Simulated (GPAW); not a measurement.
# Quasiparticle gap of RbCl (Fm-3m) in GPAW

Aim: the G0W0 gap of RbCl (Fm-3m) on PBE, step by step.

Calculated with GPAW 26.7.0; PBE and many-body steps on it, plane waves.

This is a report of a sequence of runs, with most program output left out.

## 1. The structure

It takes space group Fm-3m (No. 225, cubic). The conventional cell has a = 6.579 Å, b = 6.579 Å, c = 6.579 Å, α = 90.00°, β = 90.00°, γ = 90.00°. Rb has 6 Cl at 3.29 Å nearest. Cl has 6 Rb at 3.29 Å nearest. Farther neighbours and most contacts between anions are not listed.

The cell and positions come from the Crystallography Open Database and are kept as given unless a step says otherwise.

## 2. Ground state

This step: GPAW 26.7.0; DFT, PBE, plane waves, PAW.

The ground-state density comes first.

Input file run.py:

```python
import json
import numpy as np
from gpaw.mpi import world
from ase import Atoms
from gpaw import GPAW, PW, FermiDirac

atoms = Atoms(['Rb', 'Cl'],
    cell=[[0.0000000000, 3.2895000000, 3.2895000000],
      [3.2895000000, 0.0000000000, 3.2895000000],
      [3.2895000000, 3.2895000000, 0.0000000000]],
    scaled_positions=[[0.0000000000, 0.0000000000, 0.0000000000],
      [0.5000000000, 0.5000000000, 0.5000000000]],
    pbc=(True, True, True))
calc = GPAW(mode=PW(450),
    xc='PBE',
    kpts={'size': (6, 6, 6), 'gamma': True},
    occupations=FermiDirac(0.001),
    nbands=-7,
    convergence={'density': 1e-6, 'bands': -3},
    maxiter=100,
    txt='gs.txt')
atoms.calc = calc
res = {'energy': atoms.get_potential_energy()}
kpts = calc.get_ibz_k_points()
res['kpts'] = kpts
res['eigenvalues'] = [calc.get_eigenvalues(kpt=k) for k in range(len(kpts))]
res['n_electrons'] = calc.get_number_of_electrons()
calc.write('gs.gpw')

if world.rank == 0:
    with open('result.json', 'w') as f:
        json.dump(res, f, default=lambda x: x.tolist())
```

Started as:

```console
$ mpirun -n 4 gpaw python run.py
```

Elapsed: 4.7 s, on 4 MPI ranks of Arm Neoverse V2, shared host; peak memory 0.62 GiB; 19 s of CPU time.

This step gave:

| Quantity | Value |
| --- | --- |
| total energy | -6.598 eV |
| gap | 5.005 eV |
| k of the valence top | 0, 0, 0 |
| k of the conduction bottom | 0, 0, 0 |
| least direct gap | 5.005 eV |

The gap is direct, at Γ.

## 3. Bands along the symmetry lines

The cheap functional maps the bands first; the places of the edges decide which points the dearer methods must see.

Input file run.py:

```python
import json
import numpy as np
from gpaw.mpi import world
from gpaw import GPAW

path = [[0.000000, 0.000000, 0.000000],
    [0.062500, 0.000000, 0.062500],
    [0.125000, 0.000000, 0.125000],
    [0.187500, 0.000000, 0.187500],
    [0.250000, 0.000000, 0.250000],
    [0.312500, 0.000000, 0.312500],
    [0.375000, 0.000000, 0.375000],
    [0.437500, 0.000000, 0.437500],
    [0.500000, 0.000000, 0.500000],
    [0.515625, 0.031250, 0.515625],
    [0.531250, 0.062500, 0.531250],
    [0.546875, 0.093750, 0.546875],
    [0.562500, 0.125000, 0.562500],
    [0.578125, 0.156250, 0.578125],
    [0.593750, 0.187500, 0.593750],
    [0.609375, 0.218750, 0.609375],
    [0.625000, 0.250000, 0.625000],
    [0.375000, 0.375000, 0.750000],
    [0.328125, 0.328125, 0.656250],
    [0.281250, 0.281250, 0.562500],
    [0.234375, 0.234375, 0.468750],
    [0.187500, 0.187500, 0.375000],
    [0.140625, 0.140625, 0.281250],
    [0.093750, 0.093750, 0.187500],
    [0.046875, 0.046875, 0.093750],
    [0.000000, 0.000000, 0.000000],
    [0.062500, 0.062500, 0.062500],
    [0.125000, 0.125000, 0.125000],
    [0.187500, 0.187500, 0.187500],
    [0.250000, 0.250000, 0.250000],
    [0.312500, 0.312500, 0.312500],
    [0.375000, 0.375000, 0.375000],
    [0.437500, 0.437500, 0.437500],
    [0.500000, 0.500000, 0.500000],
    [0.500000, 0.468750, 0.531250],
    [0.500000, 0.437500, 0.562500],
    [0.500000, 0.406250, 0.593750],
    [0.500000, 0.375000, 0.625000],
    [0.500000, 0.343750, 0.656250],
    [0.500000, 0.312500, 0.687500],
    [0.500000, 0.281250, 0.718750],
    [0.500000, 0.250000, 0.750000],
    [0.500000, 0.218750, 0.718750],
    [0.500000, 0.187500, 0.687500],
    [0.500000, 0.156250, 0.656250],
    [0.500000, 0.125000, 0.625000],
    [0.500000, 0.093750, 0.593750],
    [0.500000, 0.062500, 0.562500],
    [0.500000, 0.031250, 0.531250],
    [0.500000, 0.000000, 0.500000]]
calc = GPAW('gs.gpw').fixed_density(kpts=path,
    symmetry='off',
    nbands=18,
    convergence={'bands': 14},
    txt='bands.txt')
res = {}
kpts = calc.get_ibz_k_points()
res['kpts'] = kpts
res['eigenvalues'] = [calc.get_eigenvalues(kpt=k) for k in range(len(kpts))]
res['n_electrons'] = calc.get_number_of_electrons()

if world.rank == 0:
    with open('result.json', 'w') as f:
        json.dump(res, f, default=lambda x: x.tolist())
```

Started as:

```console
$ mpirun -n 4 gpaw python run.py
```

It took 7.3 s on 4 MPI ranks; peak memory 0.67 GiB; 29 s of CPU time.

Numbers from this step:

| Item | Value |
| --- | --- |
| gap | 5.005 eV |
| k of the valence top | 0, 0, 0 |
| k of the conduction bottom | 0, 0, 0 |
| least direct gap | 5.005 eV |

The gap is 5.005 eV, as in the run before at this level.

Electronic bands along the path, in eV, zero at the top of the highest filled band; v1 is the highest filled band, c1 the lowest empty one:

```
    point     v4     v3     v2     v1    c1    c2     c3     c4
        Γ  -7.97   0.00   0.00   0.00  5.01  7.99   7.99   7.99
  halfway  -7.99  -0.53  -0.07  -0.07  6.37  6.89   9.43   9.50
        X  -8.07  -0.32  -0.10  -0.10  6.21  8.07   9.72  10.05
  halfway  -8.06  -0.31  -0.19  -0.14  6.41  8.34   9.36  10.20
        U  -8.03  -0.40  -0.28  -0.22  6.95  8.72   9.06   9.75
jump to K  -8.03  -0.40  -0.28  -0.22  6.95  8.72   9.06   9.75
  halfway  -7.95  -0.59  -0.27  -0.11  6.66  7.61   8.82   9.51
        Γ  -7.97   0.00   0.00   0.00  5.01  7.99   7.99   7.99
  halfway  -7.96  -0.48  -0.18  -0.18  6.27  7.77   8.74   8.74
        L  -7.95  -0.86  -0.34  -0.34  7.75  7.98  10.16  10.16
  halfway  -7.97  -0.65  -0.29  -0.29  7.73  7.86   9.74   9.90
        W  -7.96  -0.44  -0.24  -0.24  7.67  7.67   9.34   9.37
  halfway  -8.02  -0.30  -0.28  -0.15  6.61  8.54   8.99  10.05
        X  -8.07  -0.32  -0.10  -0.10  6.21  8.07   9.72  10.05
```

## 4. Empty states on the mesh, 4×4×4 mesh, 306 bands

The sums over transitions need many empty states on a uniform mesh; this step solves for them.

Input file run.py:

```python
import json
import numpy as np
from gpaw.mpi import world
from gpaw import GPAW

calc = GPAW('gs.gpw').fixed_density(kpts={'size': (4, 4, 4), 'gamma': True},
    parallel={'domain': 1, 'band': 1},
    txt='nscf.txt')
calc.diagonalize_full_hamiltonian(nbands=306)
calc.write('full.gpw', mode='all')
res = {}
kpts = calc.get_ibz_k_points()
res['kpts'] = kpts
res['eigenvalues'] = [calc.get_eigenvalues(kpt=k) for k in range(len(kpts))]
res['n_electrons'] = calc.get_number_of_electrons()

if world.rank == 0:
    with open('result.json', 'w') as f:
        json.dump(res, f, default=lambda x: x.tolist())
```

Started as:

```console
$ mpirun -n 4 gpaw python run.py
```

Elapsed: 10 s, on 4 MPI ranks; peak memory 1.4 GiB; 41 s of CPU time.

Numbers from this step:

* gap: 5.005 eV
* k of the valence top: 0, 0, 0
* k of the conduction bottom: 0, 0, 0
* least direct gap: 5.005 eV
* k points computed: 8
* lowest point of the top converged band, above the valence top: 146.2316 eV

On this mesh the gap is 5.005 eV.

## 5. Screening and self-energy, 4×4×4 mesh, 296 bands, screening to 150 eV

G0W0 replaces the xc potential by the self-energy, built once from these orbitals. Only a window of levels is corrected, while the sums run over the empty bands that the input names.

This step: G0W0 on PBE, plane waves, PAW.

Input file run.py:

```python
import json
import numpy as np
from gpaw.mpi import world
from gpaw.response.g0w0 import G0W0

gw = G0W0('full.gpw',
    filename='gw',
    kpts=[0],
    bands=(6, 10),
    ecut=150,
    nbands=296,
    integrate_gamma='WS',
    ppa=True)
gw.calculate()
res = {mode: {k: v for k, v in r.items() if k != 'sigma_eskwn'}
       for mode, r in gw.all_results.items()}

if world.rank == 0:
    with open('result.json', 'w') as f:
        json.dump(res, f, default=lambda x: x.tolist())
```

Started as:

```console
$ mpirun -n 4 gpaw python run.py
```

It took 78 s on 4 MPI ranks; peak memory 1.4 GiB.

This step gave:

```yaml
g0w0_gap_on_the_points_computed: 7.668 eV
least_direct_g0w0_gap_on_the_computed_points: 7.668 eV
z_at_the_valence_top: 0.7887
z_at_the_conduction_bottom: 0.8811
starting_gap_on_the_mesh: 5.005 eV
k_of_the_valence_top: 0, 0, 0
k_of_the_conduction_bottom: 0, 0, 0
```

The gap on the mesh goes from 5.01 eV to 7.67 eV, a correction of +2.66 eV.

Limits: finite bands, cutoff and mesh; no spin-orbit coupling. v1 is the top filled band, c1 the lowest empty one. Levels before and after the correction, in eV, zero at the valence-band top of each column:

```
           conduction bottom  valence top
Kohn-Sham               5.01         0.00
     G0W0               7.67         0.00
```

```
             level  energy (eV)
Kohn-Sham  Γ v2-v1        0.000
Kohn-Sham     Γ c1        5.005
Kohn-Sham     Γ c2        7.987
     G0W0  Γ v2-v1        0.000
     G0W0     Γ c1        7.668
     G0W0     Γ c2       11.238
```

## 6. Where the time went

Times are wall times on 4 MPI ranks of Arm Neoverse V2, shared host, good to a factor of about two.

```
                          step   time  share  memory (GiB)
                  ground state  4.7 s    5 %          0.62
bands along the symmetry lines  7.3 s    7 %          0.67
      empty states on the mesh   10 s   10 %           1.4
     screening and self-energy   78 s   78 %           1.4
```

## 7. Outcome

```yaml
pbe_gap: 5.01 eV, direct
g0w0_gap_on_the_mesh: 7.67 eV
gw_settings: 4×4×4 mesh, 296 bands, screening to 150 eV, Godby-Needs plasmon pole
known_limits: not at the basis limit; no spin-orbit coupling
```

In words: G0W0 moves the gap on the mesh from 5.01 eV to 7.67 eV (+2.66 eV), with Z of 0.79 and 0.88 at the edges. Only 1 of the mesh's irreducible points was corrected, so a valley elsewhere could overtake. The dearest step here is «screening and self-energy». Bands and cutoff are finite, so the gap is not at the basis limit. The miss can reach some tenths of an eV and take either sign; the mesh is an error of its own. These stock PAW sets were not made for GW. In the G0W0 run levels were corrected at 1 k point alone, so a gap called «on the mesh» is the least over those, and an edge elsewhere would be missed. The many-body steps are scalar-relativistic: spin-orbit coupling is not in them.

[Paths, hosts, dates, memory and timing lines, banners, echoed tables and standing remarks are left out of the program output.]

[Logs are printed without paths, hosts, clocks, repeated set-up lines and the standing remarks that a program may print on its own settings, such as how far it seeks lower states.]

[Runs of the session that timed out or met a known fault of the program may be left out.]

[Hosts, paths, dates, database ids (printed as entryN), source tags and the programs' standing remarks are cut or masked in the printed files.]
